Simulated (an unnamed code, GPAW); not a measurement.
# Optical response of a layer of HgI2 (model structure)

Wanted: the polarisability per area and the absorbance of a HgI2 (model structure) sheet. The cell was made here by substitution or stacking, whether or not such a phase is known. The cell is first relaxed with the unnamed code.

Main program and level: GPAW 26.7.0; DFT, PBE, plane-wave PAW (GPAW data sets), scalar-relativistic, RPA, optical limit.

Most raw output is cut from this account.

## (1) Set-up

The cell holds 3 atoms: 1 Hg and 2 I. Cell: a = 4.240 Å, b = 4.240 Å, c = 30.469 Å, α = 90.0°, β = 90.0°, γ = 60.0°. All Cd replaced by Hg in a single layer of CdI2. Vacuum lies along c. The height across the vacuum is the one that the program set for its solve, not the one typed.

## (2) Relaxation

The structure was built or cut out here, so it is relaxed before any spectrum is computed.

This step: DFT, PBE, plane-wave PAW, default files, scalar-relativistic, relaxation (unnamed code).

Contents of input.yaml:

```yaml
crystal:
  lattice:
    - [4.2395461628, 0.0, 0.0]
    - [2.1197730814, 3.6715546775, 0.0]
    - [0.0, 0.0, 19.42214369]
  atoms:
    - { symbol: Hg, position: [0.0, 0.0, 0.5] }
    - { symbol: I, position: [0.6666666667, 0.6666666667, 0.41415565] }
    - { symbol: I, position: [0.3333333333, 0.3333333333, 0.58584435] }
  periodic: [true, true, false]
kpoints:
  mp_grid: { grid: [6, 6, 1] }
scf:
  occupations: { method: fermi_dirac, width: 0.05 }
hamiltonian:
  xc: pbe
output:
  forces: true
  stress: true
  write_density: true
  write_potential: true
  elf: true
  volumetric_format: npy
relax:
  f_tol: 0.02
  max_steps: 50
  cell: {}
```

Run with:

```sh
dft run input.yaml --threads 1 --pin off --max-ram 4096MiB --backend cpu --events-out ev --progress --plain --runs-dir out
```

It took 41 s on 1 thread of Arm Neoverse V2, shared host; peak memory 0.62 GiB.

With the open boundary the program solves in a cell lengthened to 30.5 Å along the normal; volumes below are of that cell.

The steps of the relaxation:

| step | energy less that of the first step (eV) | largest force component (eV/Å) | volume (Å³) |
| --- | --- | --- | --- |
| 1 | 0.0000 | 0.6881 | 474.27 |
| 2 | -0.0778 | 0.3221 | 483.29 |
| 3 | -0.1128 | 0.0641 | 491.51 |
| 4 | -0.1188 | 0.0240 | 500.07 |
| 5 | -0.1198 | 0.0022 | 505.15 |
| 6* | -0.1207 | 0.0023 | 505.15 |

Relaxation steps marked * repeat the geometry before them on a plane-wave basis chosen anew for their cell, so energy and pressure can jump there.

Forces are held to the 12 operations that the run works with; a distortion that breaks them can't arise in this run.

| cell as run | before | after | change |
| --- | --- | --- | --- |
| a (Å) | 4.240 | 4.375 | +3.2 % |
| b (Å) | 4.240 | 4.375 | +3.2 % |

The atoms that moved most (Å, along periodic axes as changes of fractional coordinates times the final cell, across vacuum about the mean position):

```csv
atom,dx,dy,dz,length
I2,0.000,0.000,-0.072,0.072
I3,0.000,0.000,0.072,0.072
```

Final coordinates:

```cif
data_structure
_symmetry_space_group_name_H-M 'P 1'
_symmetry_Int_Tables_number 1
_cell_length_a 4.3754
_cell_length_b 4.3754
_cell_length_c 30.4691
_cell_angle_alpha 90.000
_cell_angle_beta 90.000
_cell_angle_gamma 60.000
_cell_volume 505.15
loop_
_atom_site_label
_atom_site_type_symbol
_atom_site_fract_x
_atom_site_fract_y
_atom_site_fract_z
_atom_site_occupancy
Hg1 Hg 0.00000 0.00000 0.31872 1
I2 I 0.66667 0.66667 0.26162 1
I3 I 0.33333 0.33333 0.37582 1
```

The relaxation ends with a largest force component of 0.0023 eV/Å.

## (3) Ground state

First the ground state: is it a metal or has it a gap?

This step: DFT, PBE, plane-wave PAW (GPAW data sets), scalar-relativistic, ground state (GPAW 26.7.0).

The cell differs from the one that the last finished run ended in (c 30.469 → 19.422 Å).

Contents of gs.py:

```python
from ase import Atoms
from ase.dft.bandgap import bandgap
from gpaw import GPAW, PW, FermiDirac

atoms = Atoms(['Hg', 'I', 'I'],
              cell=[[4.375387554177, 0.000000000000, 0.000000000000],
                    [2.187693777089, 3.789196773320, 0.000000000000],
                    [0.000000000000, 0.000000000000, 19.422143690000]],
              scaled_positions=[[1.000000000000, 1.000000000000, 0.500000000000],
                                [0.666666666667, 0.666666666667, 0.410425972200],
                                [0.333333333333, 0.333333333333, 0.589574027800]],
              pbc=[True, True, False])
atoms.calc = GPAW(mode=PW(400), xc='PBE', kpts={'size': (6, 6, 1), 'gamma': True},
                  occupations=FermiDirac(0.05), maxiter=150, txt='gs.txt')
print('energy (eV)', atoms.get_potential_energy())
print('Fermi level (eV)', atoms.calc.get_fermi_level())
print('valence electrons', atoms.calc.get_number_of_electrons())
print('gap (eV)', bandgap(atoms.calc, output=None)[0])
print('direct gap (eV)', bandgap(atoms.calc, direct=True, output=None)[0])
atoms.calc.write('gs.gpw')
```

Run with:

```sh
OMP_NUM_THREADS=1 python gs.py
```

This step gave:

* energy: -4.638 eV
* Fermi energy: -2.354 eV
* gap on the k-mesh: 1.516 eV
* direct gap on the mesh: 1.680 eV
* electrons: 32

There is a gap, 1.52 eV on this mesh (points off the mesh can give less), so no carriers' term is needed.

## (4) Bands for the response

At the fixed density, many empty bands are solved on the mesh of the response, since the spectrum sums over them.

This step: DFT, PBE, plane-wave PAW (GPAW data sets), scalar-relativistic, bands at fixed density (GPAW 26.7.0).

Contents of nscf.py:

```python
from ase.dft.bandgap import bandgap
from gpaw import GPAW, FermiDirac

calc = GPAW('gs.gpw').fixed_density(kpts={'size': (18, 18, 1), 'gamma': True}, nbands=69, convergence={'bands': 63},
                                    occupations=FermiDirac(0.001), txt='nscf.txt')
print('gap (eV)', bandgap(calc, output=None)[0])
print('direct gap (eV)', bandgap(calc, direct=True, output=None)[0])
print('top band over the Fermi level (eV)', min(calc.get_eigenvalues(kpt=k)[62] for k in range(len(calc.get_ibz_k_points()))) - calc.get_fermi_level())
calc.write('full.gpw', mode='all')
```

Run with:

```sh
OMP_NUM_THREADS=1 python nscf.py
```

## (5) Dielectric function, RPA

Transitions between filled and empty bands, summed over the zone, give the optical response, so mesh, band count and broadening shape it.

The induced potential is part of this response.

This step: DFT, PBE, plane-wave PAW (GPAW data sets), scalar-relativistic, RPA, optical limit (GPAW 26.7.0).

Contents of df.py:

```python
from gpaw.response.df import DielectricFunction

df = DielectricFunction('full.gpw', frequencies={'type': 'nonlinear', 'domega0': 0.03, 'omega2': 8},
                        ecut=50,
                        eta=0.1,
                        nbands=63,
                        truncation='2D',
                        txt='df.txt')
for direction in ['x', 'z']:
    df.get_polarizability(xc='RPA', direction=direction, filename=f'df_{direction}.csv')
```

Run with:

```sh
OMP_NUM_THREADS=1 python df.py
```

Read-outs, printed or worked out from the files:

- static polarisability along x: 2.864 Å
- strongest absorbance peak: 5.268 eV
- peak absorbance: 13.37 %

Some rows of df_x.csv (energy; Re and Im without local fields; Re and Im with them):

```text
0.000000, 3.371477, 0.000000, 2.863698, 0.000000
0.460735, 3.422165, 0.022631, 2.905655, 0.018731
0.943989, 3.602001, 0.054676, 3.054486, 0.045256
1.451455, 4.020970, 0.123741, 3.401932, 0.103168
1.984998, 5.020067, 0.548064, 4.209205, 0.483272
2.546682, 5.614937, 3.228966, 4.610055, 2.657690
3.138794, 1.199443, 7.707455, 2.354754, 6.216807
3.763875, 0.488477, 2.976150, 0.551520, 2.801393
4.424758, 0.458969, 1.992940, 0.158993, 2.867120
5.124608, 2.855930, 4.716938, 2.389303, 3.789080
5.866977, 0.167399, 2.327468, -0.319140, 2.005906
6.655862, -0.924757, 3.641651, -0.332622, 2.907063
7.495775, -1.064034, 1.966490, -1.017818, 1.812981
8.391833, -0.510139, 2.489631, -0.180974, 1.523041
9.349861, -1.049528, 1.451235, -0.703001, 1.143520
10.376517, -1.003423, 1.147689, -0.560686, 0.985948
11.479449, -0.782891, 0.803611, -0.574685, 0.726612
12.667487, -0.849713, 0.674114, -0.559865, 0.671747
13.950874, -0.772422, 0.467698, -0.425852, 0.489392
15.341572, -0.596722, 0.333567, -0.397354, 0.400147
16.853625, -0.552188, 0.337888, -0.306707, 0.408330
```

The absorbance of the free sheet, E ∥ x has structure finer than the step of the table below, so its rows give means over 0.5 eV, whole bins alone (the curve runs from 0 to 17.0 eV). Peaks (eV: height): 3.10: 11.1, 4.38: 7.89, 5.27: 13.4, 5.66: 9.38, 6.66: 10.9, 8.58: 8.39.

Values under the direct gap are tails of Lorentzian lines. Absorbance of the free sheet, E ∥ x against photon energy; means over each step:

photon energy (eV), absorbance of the free sheet, E ∥ x (%) and a bar:
```
      0.5        0.0 
      1.0        0.0 
      1.5        0.1 
      2.0        0.7 ##
      2.5        3.5 ##########
      3.0        8.0 ########################
      3.5        7.7 #######################
      4.0        6.0 ##################
      4.5        5.8 #################
      5.0        7.7 #######################
      5.5        9.6 ############################
      6.0        7.0 #####################
      6.5       10.2 ##############################
      7.0        9.3 ###########################
      7.5        7.9 #######################
      8.0        5.8 #################
      8.5        7.8 #######################
      9.0        7.3 #####################
      9.5        5.9 #################
     10.0        5.8 #################
     10.5        5.9 ##################
     11.0        5.5 ################
     11.5        5.0 ###############
     12.0        5.0 ###############
     12.5        5.3 ################
     13.0        4.6 ##############
     13.5        4.1 ############
     14.0        4.3 #############
     14.5        4.1 ############
     15.0        3.8 ###########
     15.5        3.7 ###########
     16.0        3.5 ##########
     16.5        3.6 ##########
```

The Im polarisability per area has structure finer than the step of the table below, so its rows give means over 0.5 eV, whole bins alone (the curve runs from 0 to 17.0 eV). Peaks (eV: height): E ∥ x 3.10: 6.36, 4.38: 3.08, 5.27: 4.63, 6.60: 2.93; E ∥ z 12.18: 0.547, 15.34: 0.769.

Values under the direct gap are tails of Lorentzian lines. Table of Im polarisability per area by photon energy; means over each step:

| photon energy (eV) | E ∥ x (Å) | E ∥ z (Å) |
| --- | --- | --- |
| 0.5 | 0.0208 | 3.0e-4 |
| 1.0 | 0.0506 | 6.4e-4 |
| 1.5 | 0.125 | 0.00106 |
| 2.0 | 0.546 | 0.00184 |
| 2.5 | 2.28 | 0.00416 |
| 3.0 | 4.56 | 0.0140 |
| 3.5 | 3.78 | 0.0279 |
| 4.0 | 2.49 | 0.0375 |
| 4.5 | 2.17 | 0.0299 |
| 5.0 | 2.64 | 0.0387 |
| 5.5 | 3.07 | 0.0321 |
| 6.0 | 1.99 | 0.0614 |
| 6.5 | 2.74 | 0.0757 |
| 7.0 | 2.31 | 0.0991 |
| 7.5 | 1.82 | 0.125 |
| 8.0 | 1.20 | 0.218 |
| 8.5 | 1.58 | 0.233 |
| 9.0 | 1.37 | 0.225 |
| 9.5 | 1.04 | 0.196 |
| 10.0 | 0.973 | 0.221 |
| 10.5 | 0.946 | 0.282 |
| 11.0 | 0.839 | 0.338 |
| 11.5 | 0.724 | 0.412 |
| 12.0 | 0.694 | 0.516 |
| 12.5 | 0.703 | 0.491 |
| 13.0 | 0.581 | 0.412 |
| 13.5 | 0.499 | 0.484 |
| 14.0 | 0.506 | 0.471 |
| 14.5 | 0.469 | 0.506 |
| 15.0 | 0.414 | 0.611 |
| 15.5 | 0.387 | 0.749 |
| 16.0 | 0.354 | 0.687 |
| 16.5 | 0.351 | 0.669 |

Table of Re polarisability per area by photon energy:

```
photon energy (eV)  E ∥ x (Å)  E ∥ z (Å)
                 0       2.86      0.421
                 1       3.08      0.424
                 2       4.24      0.435
                 3       5.05      0.457
                 4      0.768      0.444
                 5       2.55      0.450
                 6      0.193      0.517
                 7     -0.278      0.549
                 8     -0.433      0.628
                 9     -0.782      0.501
                10     -0.492      0.571
                11     -0.574      0.588
                12     -0.452      0.530
                13     -0.539      0.446
                14     -0.418      0.444
                15     -0.416      0.526
                16     -0.372      0.240
```

## (6) Outcome

| Item | Value |
| --- | --- |
| static polarisability along x | 2.86 Å |
| strongest absorbance peak | 5.27 eV |
| peak absorbance | 13.4 % |

In words: At this level (PBE, RPA) the HgI2 sheet has a static in-plane polarisability of 2.86 Å and absorbs 1.6 % of green light at normal incidence. In the base run the highest peak of the absorbance is 13.4 % of normally incident light, at 5.27 eV (E ∥ x, up to 17 eV). On the mesh the gap is 1.52 eV and the least direct gap 1.68 eV, so on this mesh the band edges lie at different points. Excitons and phonon-assisted transitions are missing; PBE gaps are as a rule too small, which pulls the onset down and the polarisability up, while the missing spin-orbit coupling works the other way with such heavy atoms. Spin-orbit coupling is left out although heavy atoms are present. The sum runs over mesh points, so small or evenly spaced maxima can still be ripples of the mesh. The curves end at 17 eV, about where the summed bands run out. GPAW gives the polarisability directly, with the Coulomb interaction cut off across the sheet. In this version of GPAW the matrix elements of the optical limit are incomplete, which can lower ε − 1 by up to a tenth where first-row anions or d states rule, and shift it by more in d metals. Besides steps told in other documents, this task had 1 step that the program refused or didn't finish; those not told in a step above aren't shown.

[Machine, clock and banner lines and Python warnings are left out of the logs.]

[Logs are printed without paths, hosts, clocks, repeated set-up lines and the standing remarks that a program may print on its own settings, such as how far it seeks lower states.]

[Hosts, paths, dates, database ids (printed as entryN), source tags and the programs' standing remarks are cut or masked in the printed files.]
